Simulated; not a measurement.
## MnClF (model structure) sheet: optical absorption

Aim: how much light one layer of MnClF (model structure) absorbs, and at which energies. The cell was made here by substitution or stacking, whether or not such a phase is known.

Calculated with an electronic-structure code; DFT, PBE+U, plane-wave PAW, default files, scalar-relativistic, independent-particle optical response without local fields.

### Step 1. The structure

The cell holds 3 atoms: 1 Mn, 1 Cl and 1 F. Its edges and angles: a = 3.251 Å, b = 3.251 Å, c = 28.936 Å, α = 90.0°, β = 90.0°, γ = 60.0°. The Cl of the upper face replaced by F in a single layer of MnCl2. Vacuum lies along c. The height across the vacuum is the one that the program set for its solve, not the one typed.

### Step 2. Relaxation

Spectra hang on bond lengths, so the cell is first brought to its minimum.

This step: DFT, PBE+U, plane-wave PAW, default files, scalar-relativistic, relaxation.

input.yaml reads:

```yaml
crystal:
  lattice:
    - [3.25077259, 0.0, 0.0]
    - [1.6253863, 2.81525165, 0.0]
    - [0.0, 0.0, 18.91166667]
  atoms:
    - { symbol: Mn, position: [0.66666667, 0.66666667, 0.5], spin: 4.0 }
    - { symbol: Cl, position: [0.33333333, 0.33333333, 0.43210886] }
    - { symbol: F, position: [0.0, 0.0, 0.56789114] }
  periodic: [true, true, false]
magnetization:
  spin_polarized: true
kpoints:
  mp_grid: { grid: [9, 9, 1] }
scf:
  occupations: { method: fermi_dirac, width: 0.05 }
hamiltonian:
  xc: pbe
  pseudopotentials: { kind: paw }
  hubbard: [{ species: Mn, l: d, u_eff: 3.9 }]
output:
  forces: true
  stress: true
relax:
  f_tol: 0.02
  max_steps: 50
  cell: {}
```

Command:

```
dft run input.yaml --threads 4 --pin off --max-ram 8192MiB --backend cpu --events-out ev --progress --plain --runs-dir out
```

Numbers of over 12 decimals in the logs are rounded to 6 here.

What it wrote:

```text
Warning: crystal.periodic: the lattice vector that does not repeat stood 0.000° off the slab's normal, 18.912 Å along it as the deck builds it. The run solves the slab on a vector along the normal, 28.936 Å long, with every atom where it was (on the deck's vector they left 16.34 Å outside them, and the widest stretch free of ions among them is 1.28 Å). A fractional position that the run reports is one of the run's ce [...]
crystal.periodic: the lattice vector that does not repeat stood 0.000° off the slab's normal, 18.912 Å along it as the deck builds it. The run solves the slab on a vector along the normal, 28.936 Å long, with every atom where it was (on the deck's vector they left 16.34 Å outside them, and the widest stretch free of ions among them is 1.28 Å). A fractional position that the run reports is one of the run's cell, which [...]
Mn: projections on atomic orbitals take those of the free atom [Ne] 3s2 3p6 3d5 4s2, of charge +0.00 (hamiltonian.pseudopotentials.projection_atoms); the dataset's partial waves leave at most 9.0e-7 of an orbital's norm unspanned inside its sphere
Cl: projections on atomic orbitals take those of the free atom [Ne] 3s2 3p5, of charge +0.00 (hamiltonian.pseudopotentials.projection_atoms); the dataset's partial waves leave at most 2.1e-7 of an orbital's norm unspanned inside its sphere
F: projections on atomic orbitals take those of the free atom [He] 2s2 2p5, of charge +0.00 (hamiltonian.pseudopotentials.projection_atoms); the dataset's partial waves leave at most 1.6e-8 of an orbital's norm unspanned inside its sphere
Engine: dft, x86_64-unknown-linux-gnu
Pseudopotentials: kind: paw
Pseudopotential: Mn, paw, valence charge 15, recommended cutoff 420 eV (normal), Mn.paw
Pseudopotential: Cl, paw, valence charge 7, recommended cutoff 420 eV (normal), Cl.paw
Pseudopotential: F, paw, valence charge 7, recommended cutoff 420 eV (normal), F.paw
Functional definition: PBE
  parameter kappa = 0.804
  parameter beta = 0.066725
  exchange = pbe_x(kappa = kappa, mu = beta*pi^2/3)
  correlation = pbe_c(beta = beta)
Crystal: 3 atoms, lattice volume = 264.812 Å³
Basis set: ecut = 420 eV, 5269 PW (Γ), exchange–correlation on 48×48×400 points (8 copies of the dense FFT grid, shifted against one another)
Bands: 21, of which v1, the nominal top of the filled ones, is band 15 counted from 1 (14 counted from 0)
Symmetry: 6 space group operations
Space group: P3m1 (ITA 156), of the structure as read, at distance tolerance 6.4e-5 Å
Magnetic group: BNS 156.49 (UNI 1279), of the structure as read, at distance tolerance 6.4e-5 Å
k-points: 12 of 81 (time reversal used)
Non-local potential: Mn, projectors of the file, l = 0: 3, l = 1: 2, l = 2: 3, l = 3: 1
Non-local potential: Cl, projectors of the file, l = 0: 2, l = 1: 2, l = 2: 2
Non-local potential: F, projectors of the file, l = 0: 2, l = 1: 2, l = 2: 1
PAW form: soft (Blöchl's): semilocal exchange-correlation on the pseudo side does not see the compensation charge
PAW one-centre angular grid: Mn, 590 points (default); XC on 64 Gauss nodes
PAW one-centre angular grid: Cl, 110 points (default); XC on 64 Gauss nodes
PAW one-centre angular grid: F, 110 points (default); XC on 64 Gauss nodes
Initial density: superposition of atomic densities (neutral atoms: chi_scale 0, normalization atom)
Starting moments: Σ|m| = 4 μB on 1 of 3 sites
Initial wavefunctions: pseudopotential atomic-orbital guess
Functional: x = pbe(κ = 0.804, μ = 0.219515), c = pbe(β = 0.066725)
SCF iter   1: F=—  HF=-5787.821524 eV  |F-HF|=—  |Δ(HF+E_count)|=         —  Δρ=3.25e-2 (↑3.25e-2 ↓2.36e-2)  dr2=3.41e0  dr2_m=1.25e0  M=5.000 μB ∫|m|=5.000 μB  β_m=1.00  ethr=3.10e-3  ⟨swp⟩=12.8  Hψ=4079  notcnv=0
preconditioner: auto → none  [insulator: Δε(μ)=2.454 eV  Ē_g=11.749 eV  σ=0.050 eV  W_gap=1.00  n_scr=16 (ndim 8)  ℏωp=9.9 eV  f_vac=0.797  D(μ)=0.00/eV (n_scr^D=0)  ε∞_Penn≈1.7]
SCF iter   2: F=—  HF=-5787.055815 eV  |F-HF|=—  |Δ(HF+E_count)|=   7.66e-1  Δρ=7.14e-3 (↑6.37e-3 ↓7.14e-3)  dr2=3.53e-1  dr2_m=5.28e-3  M=5.000 μB ∫|m|=5.000 μB  β_m=1.00  ethr=3.10e-3  ⟨swp⟩=3.6  Hψ=1210  notcnv=0  defer=36
SCF iter   3: F=—  HF=-5787.148266 eV  |F-HF|=—  |Δ(HF+E_count)|=   9.25e-2  Δρ=4.18e-3 (↑4.18e-3 ↓3.79e-3)  dr2=1.10e-1  dr2_m=1.31e-3  M=5.000 μB ∫|m|=5.001 μB  β_m=1.00  ethr=1.22e-3  ⟨swp⟩=3.2  Hψ=1099  notcnv=0  defer=41
SCF iter   4: F=—  HF=-5787.210207 eV  |F-HF|=—  |Δ(HF+E_count)|=   6.19e-2  Δρ=1.71e-3 (↑1.58e-3 ↓1.71e-3)  dr2=1.16e-2  dr2_m=7.63e-5  M=5.000 μB ∫|m|=5.001 μB  β_m=1.00  ethr=3.80e-4  ⟨swp⟩=3.9  Hψ=1063  notcnv=0  defer=41
SCF iter   5: F=—  HF=-5787.246664 eV  |F-HF|=—  |Δ(HF+E_count)|=   3.65e-2  Δρ=7.08e-4 (↑7.08e-4 ↓6.44e-4)  dr2=2.10e-3  dr2_m=1.52e-4  M=5.000 μB ∫|m|=5.001 μB  β_m=1.00  ethr=3.99e-5  ⟨swp⟩=3.0  Hψ=945  notcnv=0  defer=41
SCF iter   6: F=—  HF=-5787.264163 eV  |F-HF|=—  |Δ(HF+E_count)|=   1.75e-2  Δρ=2.66e-4 (↑2.66e-4 ↓1.71e-4)  dr2=1.47e-4  dr2_m=5.91e-5  M=5.000 μB ∫|m|=5.001 μB  β_m=1.00  ethr=7.24e-6  ⟨swp⟩=2.6  Hψ=1010  notcnv=0  defer=41
SCF iter   7: F=—  HF=-5787.273142 eV  |F-HF|=—  |Δ(HF+E_count)|=   8.98e-3  Δρ=9.73e-5 (↑9.73e-5 ↓8.31e-5)  dr2=2.29e-5  dr2_m=1.29e-5  M=5.000 μB ∫|m|=5.001 μB  β_m=0.30  ethr=5.08e-7  ⟨swp⟩=3.0  Hψ=1059  notcnv=0  defer=41
Mixer restart at iter 7: flushing history
spin-set hold released at iteration 7 (site moments contracting): the magnetisation degrees of freedom join the quasi-Newton model from the next iteration; the mixer history was flushed
SCF iter   8: F=—  HF=-5787.278049 eV  |F-HF|=—  |Δ(HF+E_count)|=   4.91e-3  Δρ=1.38e-4 (↑1.38e-4 ↓9.55e-5)  dr2=1.14e-5  dr2_m=2.98e-5  M=5.000 μB ∫|m|=5.001 μB  β_m=0.65  ethr=7.89e-8  ⟨swp⟩=2.9  Hψ=1013  notcnv=0  defer=41
SCF iter   9: F=—  HF=-5787.283090 eV  |F-HF|=—  |Δ(HF+E_count)|=   5.04e-3  Δρ=1.31e-4 (↑1.07e-4 ↓1.31e-4)  dr2=3.65e-4  dr2_m=6.84e-6  M=5.000 μB ∫|m|=5.001 μB  β_m=0.53  ethr=3.94e-8  ⟨swp⟩=4.0  Hψ=1347  notcnv=0  defer=41
SCF iter  10: F=—  HF=-5787.283015 eV  |F-HF|=—  |Δ(HF+E_count)|=   7.43e-5  Δρ=8.48e-5 (↑5.31e-5 ↓8.48e-5)  dr2=3.88e-5  dr2_m=7.14e-6  M=5.000 μB ∫|m|=5.001 μB  β_m=0.50  ethr=3.94e-8  ⟨swp⟩=4.0  Hψ=1292  notcnv=0  defer=39
SCF iter  11: F=—  HF=-5787.283010 eV  |F-HF|=—  |Δ(HF+E_count)|=   5.12e-6  Δρ=4.05e-5 (↑4.05e-5 ↓2.49e-5)  dr2=1.03e-6  dr2_m=2.53e-6  M=5.000 μB ∫|m|=5.001 μB  β_m=0.55  ethr=3.94e-8  ⟨swp⟩=2.9  Hψ=873  notcnv=0  defer=34
[...]
E_closure    = 0.000000  (closes the sum)
  Σ components = -5788.282677   (vs F -5788.282677, Δ=0.00e0)
--- Forces (eV/Å), atoms counted from 1 ---
  atom   1  Mn     0.00000000     0.00000000     0.00038286
  atom   2  Cl     0.00000000     0.00000000     0.00203886
  atom   3  F     -0.00000000     0.00000000    -0.00242197
  max |Σ_I F_I| component: 2.45e-7 eV/Å
--- 2D stress c σ (N/m, compression-positive) ---
        0.010071       0.000000       0.000000
        0.000000       0.010071       0.000000
        0.000000       0.000000       0.000000
  P = ½ c Tr σ = 0.0101 N/m
Occupation matrices written to <dir>
--- The result so far, ahead of a search for a lower minimum behind the relaxation; the run's own can be another ---
--- Relaxed structure (7 steps of the walk, 7 accepted, 2 SCFs on fresh bases) ---
  F+E_penalty+E_count = -5788.28267681 eV   max|allowed force component| = 2.422e-3 eV/Å   (the final SCF, on the basis selected at the relaxed cell)
  cell:  # Å, volume = 316.3371 Å³
    - [3.552978, -3.155115675803212e-9, 0]
    - [1.776489, 3.076969, 0]
    - [0, 0, 28.935738]
  atoms:
    - { symbol: Mn, position: [0.666667, 0.666667, 0.333525] }
    - { symbol: Cl, position: [0.333333, 0.333333, 0.282293] }
    - { symbol: F, position: [3.100022223568281e-18, 2.5161480438379497e-18, 0.364544] }
--- Search for a lower minimum behind the relaxation: the rows below count on from the relaxation's ---
SCF iter   1: F=—  HF=-5788.344542 eV  |F-HF|=—  |Δ(HF+E_count)|=         —  Δρ=2.85e-2 (↑2.85e-2 ↓2.24e-2)  dr2=2.84e0  dr2_m=1.21e0  M=5.000 μB ∫|m|=5.000 μB  β_m=1.00  ethr=3.10e-3  ⟨swp⟩=12.0  Hψ=3758  notcnv=0
preconditioner: auto → none  [insulator: Δε(μ)=3.684 eV  Ē_g=11.075 eV  σ=0.050 eV  W_gap=1.00  n_scr=16 (ndim 8)  ℏωp=9.1 eV  f_vac=0.799  D(μ)=0.00/eV (n_scr^D=0)  ε∞_Penn≈1.7]
SCF iter   2: F=—  HF=-5787.615949 eV  |F-HF|=—  |Δ(HF+E_count)|=   7.29e-1  Δρ=5.68e-3 (↑5.24e-3 ↓5.68e-3)  dr2=2.84e-1  dr2_m=1.55e-3  M=5.000 μB ∫|m|=5.000 μB  β_m=1.00  ethr=3.10e-3  ⟨swp⟩=2.1  Hψ=1065  notcnv=0  defer=42
SCF iter   3: F=—  HF=-5787.955820 eV  |F-HF|=—  |Δ(HF+E_count)|=   3.40e-1  Δρ=3.28e-3 (↑3.28e-3 ↓3.23e-3)  dr2=7.72e-2  dr2_m=3.03e-4  M=5.000 μB ∫|m|=5.001 μB  β_m=1.00  ethr=9.80e-4  ⟨swp⟩=3.5  Hψ=1073  notcnv=0  defer=41
SCF iter   4: F=—  HF=-5788.122123 eV  |F-HF|=—  |Δ(HF+E_count)|=   1.66e-1  Δρ=1.24e-3 (↑1.24e-3 ↓1.16e-3)  dr2=8.01e-3  dr2_m=1.28e-4  M=5.000 μB ∫|m|=5.001 μB  β_m=1.00  ethr=2.66e-4  ⟨swp⟩=3.2  Hψ=961  notcnv=0  defer=41
SCF iter   5: F=—  HF=-5788.204588 eV  |F-HF|=—  |Δ(HF+E_count)|=   8.25e-2  Δρ=4.91e-4 (↑4.91e-4 ↓3.78e-4)  dr2=1.09e-3  dr2_m=1.49e-4  M=5.000 μB ∫|m|=5.001 μB  β_m=1.00  ethr=2.76e-5  ⟨swp⟩=3.0  Hψ=1056  notcnv=0  defer=41
SCF iter   6: F=—  HF=-5788.242522 eV  |F-HF|=—  |Δ(HF+E_count)|=   3.79e-2  Δρ=2.40e-4 (↑2.40e-4 ↓1.27e-4)  dr2=1.48e-4  dr2_m=3.78e-5  M=5.000 μB ∫|m|=5.001 μB  β_m=1.00  ethr=3.74e-6  ⟨swp⟩=2.0  Hψ=869  notcnv=0  defer=41
SCF iter   7: F=—  HF=-5788.262226 eV  |F-HF|=—  |Δ(HF+E_count)|=   1.97e-2  Δρ=1.01e-4 (↑1.01e-4 ↓8.78e-5)  dr2=7.05e-5  dr2_m=1.16e-6  M=5.000 μB ∫|m|=5.001 μB  β_m=0.30  ethr=5.12e-7  ⟨swp⟩=2.9  Hψ=1071  notcnv=0  defer=41
Mixer restart at iter 7: flushing history
spin-set hold released at iteration 7 (site moments contracting): the magnetisation degrees of freedom join the quasi-Newton model from the next iteration; the mixer history was flushed
SCF iter   8: F=—  HF=-5788.272545 eV  |F-HF|=—  |Δ(HF+E_count)|=   1.03e-2  Δρ=6.60e-5 (↑6.60e-5 ↓6.22e-5)  dr2=4.29e-6  dr2_m=1.01e-5  M=5.000 μB ∫|m|=5.001 μB  β_m=0.65  ethr=2.43e-7  ⟨swp⟩=2.4  Hψ=826  notcnv=0  defer=41
SCF iter   9: F=—  HF=-5788.282730 eV  |F-HF|=—  |Δ(HF+E_count)|=   1.02e-2  Δρ=1.32e-4 (↑1.32e-4 ↓9.48e-5)  dr2=1.36e-4  dr2_m=1.85e-6  M=5.000 μB ∫|m|=5.001 μB  β_m=0.55  ethr=1.48e-8  ⟨swp⟩=4.0  Hψ=1355  notcnv=0  defer=41
SCF iter  10: F=—  HF=-5788.282678 eV  |F-HF|=—  |Δ(HF+E_count)|=   5.28e-5  Δρ=4.08e-5 (↑4.08e-5 ↓3.47e-5)  dr2=7.77e-6  dr2_m=3.06e-6  M=5.000 μB ∫|m|=5.001 μB  β_m=0.57  ethr=1.48e-8  ⟨swp⟩=3.2  Hψ=1076  notcnv=0  defer=41
SCF iter  11: F=—  HF=-5788.282678 eV  |F-HF|=—  |Δ(HF+E_count)|=   1.63e-7  Δρ=3.08e-5 (↑3.08e-5 ↓1.65e-5)  dr2=5.08e-6  dr2_m=8.90e-7  M=5.000 μB ∫|m|=5.001 μB  β_m=0.50  ethr=1.48e-8  ⟨swp⟩=3.0  Hψ=850  notcnv=0  defer=41
SCF iter  12: F=—  HF=-5788.282677 eV  |F-HF|=—  |Δ(HF+E_count)|=   1.05e-6  Δρ=7.48e-6 (↑7.43e-6 ↓7.48e-6)  dr2=1.19e-7  dr2_m=1.53e-7  M=5.000 μB ∫|m|=5.001 μB  β_m=0.59  ethr=1.48e-8  ⟨swp⟩=2.8  Hψ=797  notcnv=0  defer=41
SCF iter  13: F=-5788.282677 eV  HF=-5788.282677 eV  |F-HF|=6.66e-8  |Δ(HF+E_count)|=   6.14e-8  Δρ=3.22e-6 (↑3.22e-6 ↓2.90e-6)  dr2=7.24e-8  dr2_m=7.98e-9  M=5.000 μB ∫|m|=5.001 μB  ethr=3.45e-10  ⟨swp⟩=3.4  Hψ=1157  notcnv=0
SCF 1 converged in 13 iterations: F = -5788.282677 eV  dr2 = 7.24e-8
a single-point calculation of the run's input, under the relaxation's own `scf.mixing.negative_modes` where the relaxation goes by `scf.lower_state_search: light` itself or types `scf.max_iter`, was made at the relaxed geometry, from the atoms, in 13 SCF iterations in all. It converged +0.0 meV from the relaxation's final energy, with moments (4.32, 0.06, 0.06 Bohr magnetons, atom by atom), which does not count as lower, and the relaxation's result stands. No further magnetic order was relaxed to its end, and one can end lower (see `relax.adjacent_minimum`).
SCF converged after 9 iterations
an eigenvalue changed by more than its tolerance at an iteration that met the thresholds in force, so the SCF went on 2 times, its first undamped step at iteration 8: the last check found none over its tolerance
Magnetization: 5.0000 μB (17.0000 up, 12.0000 down)
Absolute magnetization: 5.0010 μB (∫|ρ↑−ρ↓|, with the PAW one-centre terms)
Spin contamination: 0.0060 ħ² per cell (⟨S²⟩ above its minimum at these occupations)
Per-site moments (μB) at R_I (Å): [(4.316437, 0.923624), (0.064977, 1.043999), (0.059931, 0.923624)]
Free energy (F): -5788.282677 eV
Harris-Foulkes:  -5788.282677 eV  (|F-HF|=9.09e-13)
Internal energy: -5788.282677 eV  (E = F + TS)
E sigma→0 (E₀):  -5788.282677 eV
Fermi energy:    -5.206165 eV
--- Per-component energies (eV) ---
  E_band       = -759.988017
  E_kinetic    = 663.481873
  E_local      = -45976.394809  (includes V_loc(G=0)·N_el)
  E_nonlocal   = 357.125883
  E_hartree    = 22471.608800
  E_xc         = -296.321659
  E_vxc        = -363.949849  (∫ρ·V_xc dr)
  E_hubbard    = 0.411592  (on-site DFT+U / exact-exchange correction)
  E_vhub       = -9.321559  (the Hubbard potential's part of the band-sum identity)
  E_paw        = -2168.225569  (= ΣΔE_a)
  E_vpaw       = -374.149314  (= ΣTr[D̂ρ^β])
  E_aug_tail   = 0.002133  (compensation charges beyond the density's cutoff)
  E_ewald      = 19160.029080
  E_smearing   = -0.000000  (= −TS)
  E_closure    = 0.000000  (closes the sum)
  Σ components = -5788.282677   (vs F -5788.282677, Δ=0.00e0)
--- Forces (eV/Å), atoms counted from 1 ---
  atom   1  Mn     0.00000000     0.00000000     0.00038286
  atom   2  Cl     0.00000000     0.00000000     0.00203886
  atom   3  F     -0.00000000     0.00000000    -0.00242197
  max |Σ_I F_I| component: 2.45e-7 eV/Å
--- 2D stress c σ (N/m, compression-positive) ---
        0.010071       0.000000       0.000000
        0.000000       0.010071       0.000000
        0.000000       0.000000       0.000000
  P = ½ c Tr σ = 0.0101 N/m
--- Relaxed structure (7 steps of the walk, 7 accepted, 2 SCFs on fresh bases) ---
  F+E_penalty+E_count = -5788.28267681 eV   max|allowed force component| = 2.422e-3 eV/Å   (the final SCF, on the basis selected at the relaxed cell)
  cell:  # Å, volume = 316.3371 Å³
    - [3.552978, -3.155115675803212e-9, 0]
    - [1.776489, 3.076969, 0]
    - [0, 0, 28.935738]
  atoms:
    - { symbol: Mn, position: [0.666667, 0.666667, 0.333525] }
    - { symbol: Cl, position: [0.333333, 0.333333, 0.282293] }
    - { symbol: F, position: [3.100022223568281e-18, 2.5161480438379497e-18, 0.364544] }
```

It took 13 s on 4 threads of AMD EPYC 9R45, shared host; peak memory 0.75 GiB.

With the open boundary the program solves in a cell lengthened to 28.9 Å along the normal; volumes below are of that cell.

Step by step:

```tsv
step	energy less that of the first step (eV)	largest force component (eV/Å)	volume (Å³)
1	0.0000	4.5117	264.81
2	-0.7935	1.4411	291.25
3	-0.9427	0.3345	302.51
4	-0.9532	0.0680	309.77
5	-0.9538	0.0073	309.03
6*	-0.9941	0.0051	309.03
7	-0.9976	0.0116	314.30
8	-0.9974	0.0028	316.34
9*	-0.9997	0.0024	316.34
9*	-0.9997	0.0024	316.34
```

Relaxation steps marked * repeat the geometry before them on a plane-wave basis chosen anew for their cell, so energy and pressure can jump there.

Forces are held to the 6 operations that the run works with; a distortion that breaks them can't arise in this run.

```tsv
cell as run	before	after	change
a (Å)	3.251	3.553	+9.3 %
b (Å)	3.251	3.553	+9.3 %
```

The atoms that moved most (Å, along periodic axes as changes of fractional coordinates times the final cell, across vacuum about the mean position):

```tsv
atom	dx	dy	dz	length
Mn1	0.000	0.000	0.195	0.195
F3	0.000	0.000	-0.191	0.191
```

The relaxed structure:

```xyz
3
Lattice="3.5530 0.0000 0.0000 1.7765 3.0770 0.0000 0.0000 0.0000 28.9357" Properties=species:S:1:pos:R:3
Mn    3.5530    2.0513    9.6508
Cl    1.7765    1.0257    8.1684
F     0.0000    0.0000   10.5484
```

The relaxation ends with a largest force component of 0.0024 eV/Å.

(Part 1 of 2 ends here.)

[Logs are printed without paths, hosts, clocks, repeated set-up lines and the standing remarks that a program may print on its own settings, such as how far it seeks lower states.]

[Hosts, paths, dates, database ids (printed as entryN), source tags and the programs' standing remarks are cut or masked in the printed files.]
